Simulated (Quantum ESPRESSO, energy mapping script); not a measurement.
# NiI2: exchange couplings from total energies (isotropic strain to volume × 0.94), part 2 of 2

How strongly do the moments of NiI2 couple under PBE+U (6 eV), QE, GBRV? The plan is to run several orders and fit a Heisenberg model.

PBE with U = 6 eV on Ni d, ortho-atomic projectors; plane waves, U on orthogonalised atomic orbitals unless named otherwise, collinear spin, no spin–orbit coupling.

So far. Step 3 (Order 2: compensated +−, cell A of 6 atoms): The run ends antiferromagnetic, 6.87 meV a magnetic atom above the parallel order of its cell. Step 4 (Run 3 (parallel; cell B, 9 atoms)): The run ends ferromagnetic. For each magnetic atom its energy differs from the parallel run of the first cell by -1.19 meV, an error that one common reference would have brought in.

The database entry behind the starting cell differs from later determinations by our own check (an axis about 0.9 % short against later determinations), so it need not match the best structure at ambient conditions.

**5. Order 4: uncompensated ++−, cell B of 9 atoms**

Level of this step: PBE with U = 6 eV on Ni d, ortho-atomic projectors, GBRV potentials (Quantum ESPRESSO).

This order reverses 4 of the 6 neighbours at 3.81 Å, 0 of the 6 neighbours at 6.60 Å and 2.67 of the 6 neighbours at 6.78 Å, counted for an average magnetic atom.

The input, pw.in:

```
&control
  calculation = 'scf'
  prefix = 'pw'
  outdir = './tmp/'
  pseudo_dir = './pseudo/'
  verbosity = 'low'
/
&system
  ibrav = 0
  nat = 9
  ntyp = 3
  ecutwfc = 45
  ecutrho = 360
  nbnd = 66
  occupations = 'smearing'
  smearing = 'fd'
  degauss = 0.00367493
  nspin = 2
  starting_magnetization(1) = 0.1111
  starting_magnetization(2) = -0.1111
/
&electrons
  conv_thr = 2.2e-08
  electron_maxstep = 120
  mixing_beta = 0.3
  mixing_mode = 'plain'
/
ATOMIC_SPECIES
  Ni1 58.6934 Ni.upf
  Ni2 58.6934 Ni.upf
  I 126.9045 I.upf
CELL_PARAMETERS angstrom
  -5.71882370 -3.30176440 0.00000000
  -5.71882370 3.30176440 0.00000000
  -1.90627457 -1.10058813 -6.41106455
ATOMIC_POSITIONS crystal
  Ni1 0.66666667 0.66666667 0.00000000
  Ni1 0.33333333 0.33333333 0.00000000
  Ni2 0.00000000 0.00000000 0.00000000
  I 0.91666667 0.66666667 0.25000000
  I 0.58333333 0.33333333 0.25000000
  I 0.25000000 0.00000000 0.25000000
  I 0.41666667 0.66666667 0.75000000
  I 0.08333333 0.33333333 0.75000000
  I 0.75000000 0.00000000 0.75000000
K_POINTS automatic
  4 4 4 0 0 0
HUBBARD {ortho-atomic}
U Ni1-3d 6
U Ni2-3d 6
```

Run with:

```sh
OMP_NUM_THREADS=1 mpirun -n 8 pw.x -nk 8 -in pw.in > pw.out
```

The program printed:

```text
[banner, memory and clock lines left out]
Program PWSCF v.7.5 starts
[...]
unit-cell volume          =    1633.8400 (a.u.)^3
     number of atoms/cell      =            9
[...]
number of electrons       =        96.00
     number of Kohn-Sham states=           66
     kinetic-energy cutoff     =      45.0000  Ry
     charge density cutoff     =     360.0000  Ry
[...]
The total energy is F=E-TS. E is the sum of the following terms:
     one-electron contribution =   -1116.04559566 Ry
     hartree contribution      =     595.05004092 Ry
     xc contribution           =    -397.46411907 Ry
     ewald contribution        =    -505.25440739 Ry
     Hubbard energy            =       0.30062266 Ry
     total magnetization       =     2.00 Bohr mag/cell
     absolute magnetization    =     5.50 Bohr mag/cell
     convergence has been achieved in  20 iterations
[key lines of the parts left out:]
!    total energy              =   -1423.41345860 Ry
the Fermi energy is     7.6381 ev
```

Wall time 2.1 min (8 MPI ranks of AMD EPYC 7B13 (Zen 3), shared host); peak memory 2.8 GiB.

The run ends ferrimagnetic, 8.50 meV a magnetic atom below the parallel order of its cell.

**6. Parallel start in cell C (6 atoms)**

The parallel order again, as the reference for this cell.

The input, pw.in:

```
&control
  calculation = 'scf'
  prefix = 'pw'
  outdir = './tmp/'
  pseudo_dir = './pseudo/'
  verbosity = 'low'
/
&system
  ibrav = 0
  nat = 6
  ntyp = 2
  ecutwfc = 45
  ecutrho = 360
  nbnd = 47
  occupations = 'smearing'
  smearing = 'fd'
  degauss = 0.00367493
  nspin = 2
  starting_magnetization(1) = 0.1111
/
&electrons
  conv_thr = 1.5e-08
  electron_maxstep = 120
  mixing_beta = 0.3
  mixing_mode = 'plain'
/
ATOMIC_SPECIES
  Ni 58.6934 Ni.upf
  I 126.9045 I.upf
CELL_PARAMETERS angstrom
  1.90627457 -3.30176440 0.00000000
  3.81254914 0.00000000 0.00000000
  1.90627457 -1.10058813 12.82212911
ATOMIC_POSITIONS crystal
  Ni 0.00000000 0.00000000 0.00000000
  Ni 0.50000000 0.50000000 0.50000000
  I 0.87500000 0.87500000 0.37500000
  I 0.37500000 0.37500000 0.87500000
  I 0.62500000 0.62500000 0.12500000
  I 0.12500000 0.12500000 0.62500000
K_POINTS automatic
  6 6 6 0 0 0
HUBBARD {ortho-atomic}
U Ni-3d 6
```

The program printed:

```text
[banner, memory and clock lines left out]
Program PWSCF v.7.5 starts
[...]
unit-cell volume          =    1089.2267 (a.u.)^3
     number of atoms/cell      =            6
[...]
number of electrons       =        64.00
     number of Kohn-Sham states=           47
     kinetic-energy cutoff     =      45.0000  Ry
     charge density cutoff     =     360.0000  Ry
[...]
The total energy is F=E-TS. E is the sum of the following terms:
     one-electron contribution =    -743.92522385 Ry
     hartree contribution      =     396.60467301 Ry
     xc contribution           =    -264.98149594 Ry
     ewald contribution        =    -336.83627132 Ry
     Hubbard energy            =       0.19777537 Ry
     total magnetization       =     4.00 Bohr mag/cell
     absolute magnetization    =     4.12 Bohr mag/cell
     convergence has been achieved in  19 iterations
[key lines of the parts left out:]
!    total energy              =    -948.94054324 Ry
the Fermi energy is     7.6698 ev
```

The job ended after 68 s (8 MPI ranks; peak memory 1.7 GiB).

The run ends ferromagnetic. For each magnetic atom its energy differs from the parallel run of the first cell by 2.30 meV, an error that one common reference would have brought in.

**7. Run 6 (compensated +−; cell C, 6 atoms)**

This order reverses 0 of the 6 neighbours at 3.81 Å, 0 of the 6 neighbours at 6.60 Å and 6 of the 6 neighbours at 6.78 Å, counted for an average magnetic atom.

pw.in: that of step 6 with these lines changed.

```diff
@@ -10,6 +10,6 @@
   nat = 6
-  ntyp = 2
+  ntyp = 3
   ecutwfc = 45
   ecutrho = 360
-  nbnd = 47
+  nbnd = 45
   occupations = 'smearing'
@@ -19,2 +19,3 @@
   starting_magnetization(1) = 0.1111
+  starting_magnetization(2) = -0.1111
 /
@@ -27,3 +28,4 @@
 ATOMIC_SPECIES
-  Ni 58.6934 Ni.upf
+  Ni1 58.6934 Ni.upf
+  Ni2 58.6934 Ni.upf
   I 126.9045 I.upf
@@ -34,4 +36,4 @@
 ATOMIC_POSITIONS crystal
-  Ni 0.00000000 0.00000000 0.00000000
-  Ni 0.50000000 0.50000000 0.50000000
+  Ni1 0.00000000 0.00000000 0.00000000
+  Ni2 0.50000000 0.50000000 0.50000000
   I 0.87500000 0.87500000 0.37500000
@@ -43,2 +45,3 @@
 HUBBARD {ortho-atomic}
-U Ni-3d 6
+U Ni1-3d 6
+U Ni2-3d 6
```

The program printed:

```text
[banner, memory and clock lines left out]
Program PWSCF v.7.5 starts
[...]
unit-cell volume          =    1089.2267 (a.u.)^3
     number of atoms/cell      =            6
[...]
number of electrons       =        64.00
     number of Kohn-Sham states=           45
     kinetic-energy cutoff     =      45.0000  Ry
     charge density cutoff     =     360.0000  Ry
[...]
The total energy is F=E-TS. E is the sum of the following terms:
     one-electron contribution =    -744.05903028 Ry
     hartree contribution      =     396.73270842 Ry
     xc contribution           =    -264.98142805 Ry
     ewald contribution        =    -336.83627132 Ry
     Hubbard energy            =       0.20116820 Ry
     total magnetization       =     0.00 Bohr mag/cell
     absolute magnetization    =     4.02 Bohr mag/cell
     convergence has been achieved in  20 iterations
[key lines of the parts left out:]
!    total energy              =    -948.94285318 Ry
the Fermi energy is     7.6980 ev
```

Elapsed: 73 s, on 8 MPI ranks; peak memory 1.9 GiB; 9.7 min of CPU time.

The run ends antiferromagnetic, 15.72 meV a magnetic atom below the parallel order of its cell.

**8. Parallel start in cell D (6 atoms)**

The parallel order again, as the reference for this cell.

This run holds the same structure in another cell (b 3.813 → 6.604 Å, c 13.010 → 6.778 Å, α 81.6 → 99.3°, β 81.6 → 106.3°, γ 60.0 → 90.0°).

The input, pw.in:

```
&control
  calculation = 'scf'
  prefix = 'pw'
  outdir = './tmp/'
  pseudo_dir = './pseudo/'
  verbosity = 'low'
/
&system
  ibrav = 0
  nat = 6
  ntyp = 2
  ecutwfc = 45
  ecutrho = 360
  nbnd = 47
  occupations = 'smearing'
  smearing = 'fd'
  degauss = 0.00367493
  nspin = 2
  starting_magnetization(1) = 0.1111
/
&electrons
  conv_thr = 1.5e-08
  electron_maxstep = 120
  mixing_beta = 0.3
  mixing_mode = 'plain'
/
ATOMIC_SPECIES
  Ni 58.6934 Ni.upf
  I 126.9045 I.upf
CELL_PARAMETERS angstrom
  -3.81254914 0.00000000 0.00000000
  0.00000000 6.60352881 0.00000000
  1.90627457 -1.10058813 -6.41106455
ATOMIC_POSITIONS crystal
  Ni 0.00000000 0.00000000 0.00000000
  Ni 0.50000000 0.50000000 0.00000000
  I 0.62500000 0.87500000 0.25000000
  I 0.12500000 0.37500000 0.25000000
  I 0.87500000 0.62500000 0.75000000
  I 0.37500000 0.12500000 0.75000000
K_POINTS automatic
  6 3 6 0 0 0
HUBBARD {ortho-atomic}
U Ni-3d 6
```

The program printed:

```text
[banner, memory and clock lines left out]
Program PWSCF v.7.5 starts
[...]
unit-cell volume          =    1089.2267 (a.u.)^3
     number of atoms/cell      =            6
[...]
number of electrons       =        64.00
     number of Kohn-Sham states=           47
     kinetic-energy cutoff     =      45.0000  Ry
     charge density cutoff     =     360.0000  Ry
[...]
The total energy is F=E-TS. E is the sum of the following terms:
     one-electron contribution =    -743.93601998 Ry
     hartree contribution      =     396.61460388 Ry
     xc contribution           =    -264.98114247 Ry
     ewald contribution        =    -336.83627142 Ry
     Hubbard energy            =       0.19794596 Ry
     total magnetization       =     4.00 Bohr mag/cell
     absolute magnetization    =     4.12 Bohr mag/cell
     convergence has been achieved in  21 iterations
[key lines of the parts left out:]
!    total energy              =    -948.94088454 Ry
the Fermi energy is     7.6457 ev
```

It took 78 s on 8 MPI ranks; peak memory 1.7 GiB; 10 min of CPU time.

The run ends ferromagnetic. For each magnetic atom its energy differs from the parallel run of the first cell by -0.02 meV, an error that one common reference would have brought in.

**9. Compensated +− start in cell D (6 atoms)**

This order reverses 4 of the 6 neighbours at 3.81 Å, 4 of the 6 neighbours at 6.60 Å and 2 of the 6 neighbours at 6.78 Å, counted for an average magnetic atom.

pw.in: that of step 8 with these lines changed.

```diff
@@ -10,6 +10,6 @@
   nat = 6
-  ntyp = 2
+  ntyp = 3
   ecutwfc = 45
   ecutrho = 360
-  nbnd = 47
+  nbnd = 45
   occupations = 'smearing'
@@ -19,2 +19,3 @@
   starting_magnetization(1) = 0.1111
+  starting_magnetization(2) = -0.1111
 /
@@ -27,3 +28,4 @@
 ATOMIC_SPECIES
-  Ni 58.6934 Ni.upf
+  Ni1 58.6934 Ni.upf
+  Ni2 58.6934 Ni.upf
   I 126.9045 I.upf
@@ -34,4 +36,4 @@
 ATOMIC_POSITIONS crystal
-  Ni 0.00000000 0.00000000 0.00000000
-  Ni 0.50000000 0.50000000 0.00000000
+  Ni1 0.00000000 0.00000000 0.00000000
+  Ni2 0.50000000 0.50000000 0.00000000
   I 0.62500000 0.87500000 0.25000000
@@ -43,2 +45,3 @@
 HUBBARD {ortho-atomic}
-U Ni-3d 6
+U Ni1-3d 6
+U Ni2-3d 6
```

The program printed:

```text
[banner, memory and clock lines left out]
Program PWSCF v.7.5 starts
[...]
unit-cell volume          =    1089.2267 (a.u.)^3
     number of atoms/cell      =            6
[...]
number of electrons       =        64.00
     number of Kohn-Sham states=           45
     kinetic-energy cutoff     =      45.0000  Ry
     charge density cutoff     =     360.0000  Ry
[...]
The total energy is F=E-TS. E is the sum of the following terms:
     one-electron contribution =    -743.99059030 Ry
     hartree contribution      =     396.66234833 Ry
     xc contribution           =    -264.97634000 Ry
     ewald contribution        =    -336.83627142 Ry
     Hubbard energy            =       0.19949311 Ry
     total magnetization       =     0.00 Bohr mag/cell
     absolute magnetization    =     3.67 Bohr mag/cell
     convergence has been achieved in  22 iterations
[key lines of the parts left out:]
!    total energy              =    -948.94136035 Ry
the Fermi energy is     7.6766 ev
```

It took 81 s on 8 MPI ranks; peak memory 1.8 GiB.

The run ends antiferromagnetic, 3.24 meV a magnetic atom below the parallel order of its cell.

**10. Order 9: parallel, cell E of 9 atoms**

A new cell needs its own zero of energy.

The input, pw.in:

```
&control
  calculation = 'scf'
  prefix = 'pw'
  outdir = './tmp/'
  pseudo_dir = './pseudo/'
  verbosity = 'low'
/
&system
  ibrav = 0
  nat = 9
  ntyp = 2
  ecutwfc = 45
  ecutrho = 360
  nbnd = 68
  occupations = 'smearing'
  smearing = 'fd'
  degauss = 0.00367493
  nspin = 2
  starting_magnetization(1) = 0.1111
/
&electrons
  conv_thr = 2.2e-08
  electron_maxstep = 120
  mixing_beta = 0.3
  mixing_mode = 'plain'
/
ATOMIC_SPECIES
  Ni 58.6934 Ni.upf
  I 126.9045 I.upf
CELL_PARAMETERS angstrom
  1.90627457 -3.30176440 0.00000000
  -3.81254914 0.00000000 0.00000000
  0.00000000 0.00000000 -19.23319366
ATOMIC_POSITIONS crystal
  Ni 0.66666667 0.33333333 0.66666667
  Ni 0.33333333 0.66666667 0.33333333
  Ni 0.00000000 0.00000000 0.00000000
  I 0.66666667 0.33333333 0.41666667
  I 0.33333333 0.66666667 0.08333333
  I 0.00000000 0.00000000 0.75000000
  I 0.66666667 0.33333333 0.91666667
  I 0.33333333 0.66666667 0.58333333
  I 0.00000000 0.00000000 0.25000000
K_POINTS automatic
  6 6 2 0 0 0
HUBBARD {ortho-atomic}
U Ni-3d 6
```

The program printed:

```text
[banner, memory and clock lines left out]
Program PWSCF v.7.5 starts
[...]
unit-cell volume          =    1633.8400 (a.u.)^3
     number of atoms/cell      =            9
[...]
number of electrons       =        96.00
     number of Kohn-Sham states=           68
     kinetic-energy cutoff     =      45.0000  Ry
     charge density cutoff     =     360.0000  Ry
[...]
The total energy is F=E-TS. E is the sum of the following terms:
     one-electron contribution =   -1115.89091986 Ry
     hartree contribution      =     594.91026261 Ry
     xc contribution           =    -397.47243488 Ry
     ewald contribution        =    -505.25440707 Ry
     Hubbard energy            =       0.29668631 Ry
     total magnetization       =     6.00 Bohr mag/cell
     absolute magnetization    =     6.18 Bohr mag/cell
     convergence has been achieved in  19 iterations
[key lines of the parts left out:]
!    total energy              =   -1423.41081367 Ry
the Fermi energy is     7.6697 ev
```

The job ended after 90 s (8 MPI ranks; peak memory 2.4 GiB; 12 min of CPU time).

The run ends ferromagnetic. For each magnetic atom its energy differs from the parallel run of the first cell by 2.30 meV, an error that one common reference would have brought in.

**11. Uncompensated ++− start in cell E (9 atoms)**

This order reverses 0 of the 6 neighbours at 3.81 Å, 0 of the 6 neighbours at 6.60 Å and 4 of the 6 neighbours at 6.78 Å, counted for an average magnetic atom.

pw.in: that of step 10 with these lines changed.

```diff
@@ -10,6 +10,6 @@
   nat = 9
-  ntyp = 2
+  ntyp = 3
   ecutwfc = 45
   ecutrho = 360
-  nbnd = 68
+  nbnd = 66
   occupations = 'smearing'
@@ -19,2 +19,3 @@
   starting_magnetization(1) = 0.1111
+  starting_magnetization(2) = -0.1111
 /
@@ -27,3 +28,4 @@
 ATOMIC_SPECIES
-  Ni 58.6934 Ni.upf
+  Ni1 58.6934 Ni.upf
+  Ni2 58.6934 Ni.upf
   I 126.9045 I.upf
@@ -34,5 +36,5 @@
 ATOMIC_POSITIONS crystal
-  Ni 0.66666667 0.33333333 0.66666667
-  Ni 0.33333333 0.66666667 0.33333333
-  Ni 0.00000000 0.00000000 0.00000000
+  Ni1 0.66666667 0.33333333 0.66666667
+  Ni1 0.33333333 0.66666667 0.33333333
+  Ni2 0.00000000 0.00000000 0.00000000
   I 0.66666667 0.33333333 0.41666667
@@ -46,2 +48,3 @@
 HUBBARD {ortho-atomic}
-U Ni-3d 6
+U Ni1-3d 6
+U Ni2-3d 6
```

The program printed:

```text
[banner, memory and clock lines left out]
Program PWSCF v.7.5 starts
[...]
unit-cell volume          =    1633.8400 (a.u.)^3
     number of atoms/cell      =            9
[...]
number of electrons       =        96.00
     number of Kohn-Sham states=           66
     kinetic-energy cutoff     =      45.0000  Ry
     charge density cutoff     =     360.0000  Ry
[...]
The total energy is F=E-TS. E is the sum of the following terms:
     one-electron contribution =   -1116.02544857 Ry
     hartree contribution      =     595.03891044 Ry
     xc contribution           =    -397.47231773 Ry
     ewald contribution        =    -505.25440707 Ry
     Hubbard energy            =       0.30010974 Ry
     total magnetization       =     2.00 Bohr mag/cell
     absolute magnetization    =     6.08 Bohr mag/cell
     convergence has been achieved in  22 iterations
[key lines of the parts left out:]
!    total energy              =   -1423.41315355 Ry
the Fermi energy is     7.6833 ev
```

Elapsed: 1.8 min, on 8 MPI ranks; peak memory 2.4 GiB; 14 min of CPU time.

The run ends ferrimagnetic, 10.61 meV a magnetic atom below the parallel order of its cell.

**12. Mapping onto a Heisenberg model**

Each energy difference is a sum of couplings weighted by the pairs that the order reverses. A few near shells are fitted to the differences by least squares. Energies are those extrapolated to zero occupation width, not the free energies F.

The orders side by side; each is measured from the parallel order in the same cell and on the same mesh:

```
                      order  atoms  energy (meV a magnetic atom)  moments (μB)  moments kept as typed  opposed neighbours at 3.81, 6.60, 6.78 Å
         parallel in cell A      6                          0.00          1.51                    yes                                   0, 0, 0
   compensated +− in cell A      6                          6.87          1.51                    yes                                   4, 4, 4
         parallel in cell B      9                          0.00          1.51                    yes                                   0, 0, 0
uncompensated ++− in cell B      9                         -8.50  1.49 to 1.50                    yes                                4, 0, 2.67
         parallel in cell C      6                          0.00          1.51                    yes                                   0, 0, 0
   compensated +− in cell C      6                        -15.72          1.50                    yes                                   0, 0, 6
         parallel in cell D      6                          0.00          1.51                    yes                                   0, 0, 0
   compensated +− in cell D      6                         -3.24          1.51                    yes                                   4, 4, 2
         parallel in cell E      9                          0.00          1.51                    yes                                   0, 0, 0
uncompensated ++− in cell E      9                        -10.61  1.50 to 1.50                    yes                                   0, 0, 4
```

Fitted to E = −Σ J e·e over ordered pairs of unit vectors (J > 0 favours parallel moments):

| pair | distance (Å) | neighbours | J (meV) |
| --- | --- | --- | --- |
| Ni–Ni | 3.81 | 6 | -0.187 |
| Ni–Ni | 6.60 | 6 | 1.40 |
| Ni–Ni | 6.78 | 6 | -0.354 |
| Ni–Ni | 7.78 | 6 | -0.961 |

These orders cannot tell some unfitted shells from fitted ones: the value at 3.81 Å holds J(3.81) + J(7.63), the value at 6.60 Å holds J(6.60) − J(7.63) and the value at 6.78 Å holds J(6.78) + 2 J(8.66); other unfitted shells add to the values wholly or in part. No temperature is drawn.

The script's first fit left out a shell that the energies need; these couplings were computed anew from the same energies.

Limits of this fit: the parallel runs differ by 3.5 meV between cells, so mesh or basis is not converged.

**13. Beside the first set of runs**

The first set of orders, under PBE+U (6 eV), QE, GBRV, isotropic strain to volume × 1, took 2.2 h of CPU time summed over its finished orders (seed run apart), these 2 h.

| quantity | this set | first set |
| --- | --- | --- |
| J at 3.81 Å (3.89 Å in the first set), meV | -0.187 | 0.142 |
| J at 6.60 Å (6.74 Å in the first set), meV | 1.40 | 1.01 |
| J at 6.78 Å (6.92 Å in the first set), meV | -0.354 | -0.240 |
| J at 7.78 Å (7.94 Å in the first set), meV | -0.961 | -0.684 |

The coupling that led in the first set goes from 1.01 to 1.40 meV.

**14. Outcome**

```
lowest order tried                                              : compensated +− in cell C
largest fitted value (a combination of shells), Ni–Ni at 6.60 Å : 1.40 meV
```

Of the orders tried, NiI2 (isotropic strain to volume × 0.94) prefers the order “compensated +− in cell C” under PBE+U (6 eV), QE, GBRV, with 0 of 6 neighbours at 3.81 Å, 0 of 6 neighbours at 6.60 Å and 6 of 6 neighbours at 6.78 Å opposed. The largest fitted value is 1.4 meV, at 6.60 Å. It is a combination of shells that these orders cannot split, so neither its size nor its sign can be laid on that pair alone. The orders also reverse pairs at 7.63 and 8.66 Å, which are not fitted, so the fitted values hold their part too. The 5 differences hold only 4 independent equations for a pair model, so the fit of 4 couplings has none to spare and its small miss tests the pair form alone. In the fitted orders moments change by up to 1.2 % against the parallel run of the same cell, so their size stays put. With a near shell that the orders cannot separate, no temperature is given. The fit is in doubt: the parallel runs differ by 3.5 meV between cells, so mesh or basis is not converged. The couplings are then rough, the small ones most of all.

[Logs and program files are shortened in this print: banners, set-up blocks, solver, clock and traceback lines can be left out without a mark of their own.]

[Logs are printed without paths, hosts, clocks, repeated set-up lines and the standing remarks that a program may print on its own settings, such as how far it seeks lower states.]

[Hosts, paths, dates, database ids (printed as entryN), source tags and the programs' standing remarks are cut or masked in the printed files.]

[Where a cell is said to come from a database of computed structures, the database is the Materials Project.]
